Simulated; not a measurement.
# P_Ca in CaO (Fm-3m), charge +1, part 2 of 2

Aim: the structure, spin and electronic states of P_Ca in CaO (Fm-3m) with charge +1. The model is a cell of 54 host atoms with 1 Ca taken out and 1 P put in.

Plane-wave PAW DFT, r2SCAN; relaxation and single points of a defect supercell at fixed charge in a uniform background.

So far. Step 2 (Relaxing the atoms, r2SCAN): Among the atoms that came to bonding distance: O32–P51 1.69 Å (from 2.40); O44–P51 1.69 Å (from 2.40); O50–P51 1.69 Å (from 2.40).

## Step 3: Single point

Level of this step: plane-wave PAW DFT, r2SCAN; single point of a charged defect supercell on the structure relaxed with r2SCAN; PAW set soft_1.

Defect states can disperse in a cell of this size, so the energy is taken again at a 2×2×2 shifted mesh, on the relaxed structure. This run also reports how far each state near the gap is spread.

The sampling is now a 2×2×2 shifted mesh.

File qp1.point/input.yaml:

```yaml
crystal:
  checkpoint: "../qp1.relax.run"
  host: checkpoint
total_charge: 1
basis:
  ecutwfc: 500
  xc_grid: 2
hamiltonian:
  xc: r2scan
  pseudopotentials: { kind: paw, paw: { folder: soft_1 } }
kpoints:
  mp_grid: { grid: [2, 2, 2], shift: [0.5, 0.5, 0.5] }
scf:
  occupations: { method: fermi_dirac, width: 0.01 }
  max_iter: 100
output:
  forces: true
  eigenvalues: true
  charged_corrections:
    epsilon: 3.85
    static_epsilon: 16.67
    defect_position: [0.666667, 0.666667, 0.333333]
  eigenstates: { localisation: true }
  populations: true
  band_densities: [{ bands: [v1, v1] }, { bands: [c1, c1] }]
  write_density: true
  write_potential: true
  volumetric_format: npy
checkpoint:
  read: "../qp1.relax.run"
  write: "../qp1.point.run"
  compress: false
  write_wavefunctions: false
  write_every: 100000
```

Command:

```sh
> dft run input.yaml --threads 4 --pin off --max-ram 15073MiB --backend cpu --events-out ev --progress --plain --runs-dir out
```

Numbers of over 12 decimals in the logs are rounded to 6 here.

The program printed:

```text
[...]
Warning: the atoms were moved onto the symmetric positions of the space group found under crystal.symmetry.tolerance 1.0e-5 (fractional; [...]
Warning: checkpoint.read: the run can stay near the saved state's solution: 46 site(s) moved relative to the saved geometry (max |Δs| = 6.871e-6 fractional); [...]
crystal.checkpoint: the structure is that of <dir>, a `relax` run, at its step 14: its result, under r2scan at a charge of 1 e; 54 atoms read, 0 with a starting moment; crystal.structure_sha256 for this input is
[...]
Crystal: 54 atoms, lattice volume = 744.345 Å³
Basis set: ecut = 500 eV, 18883 PW (Γ), exchange–correlation on 150×150×150 points (8 copies of the dense FFT grid, shifted against one another)
Bands: 267, of which v1, the nominal top of the filled ones, is band 213 counted from 1 (212 counted from 0)
Symmetry: 2 space group operations
[...]
k-points: 3 of 8 (time reversal used)
[...]
SCF iter   6: F=-63582.673817 eV  HF=-63582.673817 eV  |F-HF|=2.56e-8  |Δ(HF+E_count)|=   1.91e-7  Δρ=2.92e-6  dr2=4.85e-8  dr2_τ=5.46e-9  ethr=2.35e-11  ⟨swp⟩=22.7  Hψ=7919  notcnv=0
SCF 1 converged in 6 iterations: F = -63582.673817 eV  dr2 = 4.85e-8
[...]
SCF converged after 6 iterations
Free energy (F): -63582.673817 eV
[...]
Internal energy: -63582.673817 eV  (E = F + TS)
E sigma→0 (E₀):  -63582.673817 eV
Fermi energy:    10.291685 eV
[...]
--- Forces (eV/Å), atoms counted from 1 ---
  atom   1  Ca    -0.00757071    -0.00757071    -0.01483254
  atom   2  O     -0.00588135    -0.00588135     0.00019397
  [... 25 atoms left out ...]
  atom  28  O     -0.01692350    -0.01692350    -0.02396379
  [... 3 atoms left out ...]
  atom  32  O     -0.01996934    -0.04942160    -0.00985409
  [... 1 atom left out ...]
  atom  34  O      0.01663514     0.00184219     0.01585649
  atom  35  Ca    -0.00432973    -0.00131026     0.00474521
  [... 8 atoms left out ...]
  atom  44  O     -0.04942160    -0.01996934    -0.00985409
  [... 1 atom left out ...]
  atom  46  O      0.00184219     0.01663514     0.01585649
  atom  47  Ca    -0.00131026    -0.00432973     0.00474521
  [... 2 atoms left out ...]
  atom  50  O      0.01064831     0.01064831     0.04607757
  atom  51  P      0.03368065     0.03368065    -0.03027309
  [... 1 atom left out ...]
  atom  53  Ca     0.00671029     0.00671029     0.00041602
  [... 1 atom left out ...]
  max |Σ_I F_I| component: 1.85e-2 eV/Å
--- Charged-cell corrections in eV (Makov–Payne, q = +1.000 e, ε = 3.850 of the electrons, 16.670 with the ions) ---
[...]
E_corr1          = +0.595995  (monopole, q²α_M/2εL)
  F Makov-Payne    = n/a  (the rows are of the electrons' constant alone; dft place-levels tells what screens the charge)
[...]
--- Band table (eV) ---
[...]
[... further k-points left out ...]
--- Löwdin populations: 54 sites ---
  site symbol       q [e]
     0     Ca      8.3253
     1      O      7.3600
  [... 25 atoms left out ...]
    27      O      7.3522
  [... 3 atoms left out ...]
    31      O      7.0274
  [... 1 atom left out ...]
    33      O      7.3523
    34     Ca      8.3337
  [... 8 atoms left out ...]
    43      O      7.0274
  [... 1 atom left out ...]
    45      O      7.3523
    46     Ca      8.3337
  [... 2 atoms left out ...]
    49      O      7.0279
    50      P      3.8612
  [... 1 atom left out ...]
    52     Ca      8.3339
  [... 1 atom left out ...]
  spilling = 0.018146 (of n_electrons = 426.000000)
--- Band densities, each state counted as filled ---
  window                                       electrons  max residual (eV)  cut levels
  bands: [v1, v1]                               2.000000             1.1e-9           0
  bands: [c1, c1]                               2.000000             3.4e-4           0
```

The job ended after 91 s (4 threads of Arm Neoverse V1, shared host; peak memory 3.7 GiB; 6 min of CPU time).

In the SCF lines HF is the Harris–Foulkes energy and dr2 the Hartree energy of the density residual, in eV; the loop may stop once dr2 is under the threshold and the program's other checks hold. Hψ counts applications of the Hamiltonian.

Under r2SCAN at a 2×2×2 shifted mesh the largest force component on this structure is 0.05 eV/Å.

From eigenstates.tsv, first k-point; energies on the run's zero. The participation number counts the atoms that a state is spread over, of 54; bands count from 0.

```
spin  band  energy (eV)  occupation  participation  largest share on  share
both   207        7.083        2.00           18.9               O30   0.10
both   208        7.147        2.00           12.7               O34   0.17
both   209        7.168        2.00           12.8               O28   0.22
both   210        7.284        2.00           16.9               O28   0.17
both   211        7.307        2.00           13.0               O34   0.17
both   212        8.642        2.00            5.6               P51   0.36
both   213       12.110        0.00           43.3               Ca1   0.04
both   214       12.133        0.00           43.3               Ca1   0.04
both   215       12.150        0.00           43.6              Ca25   0.03
both   216       12.510        0.00           38.0               Ca1   0.05
both   217       12.567        0.00           37.9               Ca7   0.07
```

Under r2SCAN at the first k-point of a 2×2×2 shifted mesh, the highest filled state is spread over 6 of 54 atoms, and the lowest empty one, 3.47 eV above it, is spread over 43 of 54 atoms.

Löwdin populations of the atoms near the centre, and their excess over far atoms of the same element, which can also hold differences between inequivalent host sites (the log counts sites from 0):

```
atom  distance from the centre (Å)  electrons  excess
 P51                          0.51      3.861       -
 O50                          1.97      7.028  -0.334
 O44                          1.98      7.027  -0.334
 O32                          1.98      7.027  -0.334
 O46                          2.64      7.352  -0.010
 O34                          2.64      7.352  -0.010
 O28                          2.64      7.352  -0.010
Ca53                          3.26      8.334   0.002
```

Smooth density of the highest filled band in the ac plane at fractional y = 0.667, through the centre, with atoms of Ca and P within 0.45 Å of it.

Values in Å⁻³, 13 rows by 16 columns, each cell a mean:
```
0.00 0.00 0.00 0.00 0.00 0.00 0.00 0.00 0.00 0.00 0.00 0.00 0.00 0.00 0.00 0.00
0.00 0.00 0.00 0.00 0.00 0.00 0.00 0.00 0.00 0.00 0.00 0.00 0.00 0.00 0.00 0.00
0.00 0.00 0.00 0.00 0.00 0.00 0.00 0.00 0.00 0.00 0.00 0.00 0.00 0.00 0.00 0.00
0.00 0.00 0.00 0.00 0.00 0.00 0.00 0.00 0.00 0.00 0.00 0.00 0.00 0.00 0.00 0.00
0.00 0.00 0.00 0.00 0.00 0.00 0.00 0.00 0.00 0.00 0.00 0.00 0.00 0.00 0.00 0.00
0.00 0.00 0.00 0.00 0.00 0.00 0.00 0.00 0.00 0.00 0.00 0.00 0.00 0.00 0.00 0.00
0.00 0.00 0.00 0.00 0.00 0.00 0.00 0.00 0.00 0.01 0.01 0.00 0.00 0.00 0.00 0.00
0.00 0.00 0.00 0.00 0.00 0.00 0.00 0.00 0.02 0.11 0.17 0.06 0.01 0.00 0.00 0.00
0.00 0.00 0.00 0.00 0.00 0.00 0.00 0.00 0.01 0.14 0.40 0.29 0.06 0.00 0.00 0.00
0.00 0.00 0.00 0.00 0.00 0.00 0.00 0.00 0.00 0.01 0.05 0.04 0.03 0.00 0.00 0.00
0.00 0.00 0.00 0.00 0.00 0.00 0.00 0.00 0.00 0.00 0.00 0.00 0.00 0.00 0.00 0.00
0.00 0.00 0.00 0.00 0.00 0.00 0.00 0.00 0.00 0.00 0.00 0.00 0.00 0.00 0.00 0.00
0.00 0.00 0.00 0.00 0.00 0.00 0.00 0.00 0.00 0.00 0.00 0.00 0.00 0.00 0.00 0.00
```
Columns run along a (10.2 Å), rows up along c (10.2 Å). Atoms in or near the plane, at fractional coordinates: Ca at (0.01, 0.99), Ca at (0.00, 0.34), Ca at (0.00, 0.66), Ca at (0.33, 0.00), Ca at (0.33, 0.34), Ca at (0.34, 0.65), Ca at (0.67, 0.99), P at (0.69, 0.27), Ca at (0.67, 0.65).

Smooth density of the lowest empty band in the ac plane at fractional y = 0.667, through the centre, with atoms of Ca and P within 0.45 Å of it.

Values in units of 1e-3 Å⁻³, 13 rows by 16 columns, each cell a mean:
```
 7.7  4.4  2.7  2.5  4.4  7.6  8.2  4.2  2.8  3.7  5.3  8.1  4.9  2.5  3.2  8.1
 4.2  2.9  1.9  1.8  1.9  2.9  3.7  2.6  2.3  2.2  2.3  4.8  3.9  2.3  2.4  3.2
 3.1  2.9  2.5  1.9  2.0  2.3  2.2  2.0  2.0  2.3  2.2  3.3  4.0  3.3  2.8  3.4
 7.6  3.8  2.9  3.6  6.0  6.4  3.9  2.0  2.1  5.0  6.3  6.3  4.0  4.0  6.6  9.0
10.0  8.0  3.3  2.9  6.0  7.7  6.7  4.1  3.1  5.3  7.5  7.8  3.9  2.5  3.9  8.4
 5.7  5.0  3.4  2.7  2.7  4.5  3.8  3.3  3.1  3.4  4.0  4.4  3.3  2.0  2.3  3.7
 2.6  2.4  2.3  2.7  2.8  2.4  2.1  1.4  1.2  1.2  1.2  1.3  1.9  2.1  2.5  3.0
 4.7  2.5  2.3  3.3  6.2  6.4  3.6  1.4  0.6  0.3  0.2  0.4  1.1  2.3  5.2  7.0
 9.1  5.9  2.8  3.3  7.8  9.7  7.2  1.8  0.7  0.3  0.1  0.2  0.5  1.1  4.0  8.8
 8.3  5.8  3.1  3.0  3.9  6.7  6.8  2.1  0.9  0.6  0.7  0.6  0.5  0.6  0.9  2.9
 3.0  3.3  2.3  2.5  2.7  2.3  2.8  2.4  1.6  1.2  1.0  1.6  1.3  0.6  0.8  1.5
 3.6  3.4  3.0  3.1  4.9  3.8  2.3  2.4  2.5  3.6  2.9  0.9  0.8  0.6  1.1  2.9
 9.0  5.8  3.3  4.4  9.0  8.7  5.8  2.9  2.9  6.3  9.8  5.5  1.9  1.4  2.7  7.6
```
Columns run along a (10.2 Å), rows up along c (10.2 Å). Atoms in or near the plane, at fractional coordinates: Ca at (0.01, 0.99), Ca at (0.00, 0.34), Ca at (0.00, 0.66), Ca at (0.33, 0.00), Ca at (0.33, 0.34), Ca at (0.34, 0.65), Ca at (0.67, 0.99), P at (0.69, 0.27), Ca at (0.67, 0.65).

Valence density in the ac plane at fractional y = 0.667, through the centre, with atoms of Ca and P within 0.45 Å of it. It is the smooth field of the valence electrons, not physical close to the nuclei.

Ten even steps from '_' (0.0 e/Å³) to '@' (6.2 e/Å³), each cell a mean:
```
@@%%==__________::##%%**..________..++@@@@==..________..++
==++--..__________..----..__________..==++--..__________..
__....__________________________________....______________
__________________________________________________________
__________________________________________________________
______________________________________________________....
==..__________..--==--____________::==--..__________..==**
@@++..________..++@@%%==..________--%%@@**..________..==@@
@@##--__________::##@@##::________..++@@@@==__________..++
----::____________::==++::__________..--++--..__________..
______________________..________________....______________
__________________________________________________________
__________________________________________________________
______________......__________________________________....
==..__________::++**==..____________________________..==**
@@++..________..**@@%%==____________......__________..==@@
%%**::__________::**%%++..____________________________..++
::::..____________..::::..________________________________
__________________________________________________________
__________________________________________________________
__________________________________________________________
________________....______________________________________
--..__________::++++--..__________::==--..____________::==
@@**..________..**@@%%==__________--##@@**..__________--%%
```
Columns run along a (10.2 Å), rows up along c (10.2 Å). Atoms in or near the plane, at fractional coordinates: Ca at (0.01, 0.99), Ca at (0.00, 0.34), Ca at (0.00, 0.66), Ca at (0.33, 0.00), Ca at (0.33, 0.34), Ca at (0.34, 0.65), Ca at (0.67, 0.99), P at (0.69, 0.27), Ca at (0.67, 0.65).

From the caveats of place-levels on the r2SCAN run of this state at a 2×2×2 shifted mesh, each cut to its opening words:

- charge +1: it parts from the run at its places by a charge that spreads by about 3.3 Å along one vector (1.4 Å or more is wide), by its potential at epsilon 3.85, taken [...]
- charge +1: its alignment with the host at atomic sites is doubtful: the cell is too small to show whether the defect's potential has decayed: take a larger one

## Step 4: Results

```json
{"charge": "+1", "total moment": "none, the run has no spin polarisation", "energy gained in the first finished relaxation of this state as set up": "3.22 eV, from the randomly displaced start", "largest displacement from the ideal sites": "0.52 Å", "neighbours of P51": "O 1.69, O 1.69, O 1.69, O 2.96, O 2.96, O 2.96 Å", "move of P51 off its site": "0.52 Å", "highest filled state at the first k-point": "spread over 6 of 54 atoms", "lowest empty state at the first k-point": "3.47 eV above it, spread over 43 of 54 atoms"}
```

**Reading.** At charge +1 the cell relaxes by 3.22 eV from its start (a figure that depends in part on that start) in its first finished relaxation; after the last one (r2SCAN) atoms stand up to 0.52 Å from the ideal sites; at the first k-point the highest filled state is spread over 6 of 54 atoms and the lowest empty one lies 3.47 eV above it. place-levels (r2SCAN) holds charge +1 at 0 μB, and puts (+2/+1) at 1.20 eV and (+1/0) at 3.77 eV (no change of the lowest state) above the valence top, with a gap of 4.20 eV. The energy fell by 3.218 eV from the randomly displaced start; against the sites as typed, P51 ends farthest off, by 0.52 Å, once the mean shift is taken out. Against a neutral run at the same places, place-levels reads the difference in charge as wide (3.26 Å where it is widest against the cell, wide from 1.44 Å); the carrier so read can be that of either run. Keep in mind: r2SCAN makes the gap too small and tends to spread out bound carriers.

[Logs are printed without paths, hosts, clocks, repeated set-up lines and the standing remarks that a program may print on its own settings, such as how far it seeks lower states.]

[Hosts, paths, dates, database ids (printed as entryN), source tags and the programs' standing remarks are cut or masked in the printed files.]

[A defect's name tells the site on which it was built; relaxed atoms can leave that site.]

[For some hosts the program warned that the k-mesh of the response run may be too coarse for force constants and the static dielectric constant; such warnings are not shown here.]
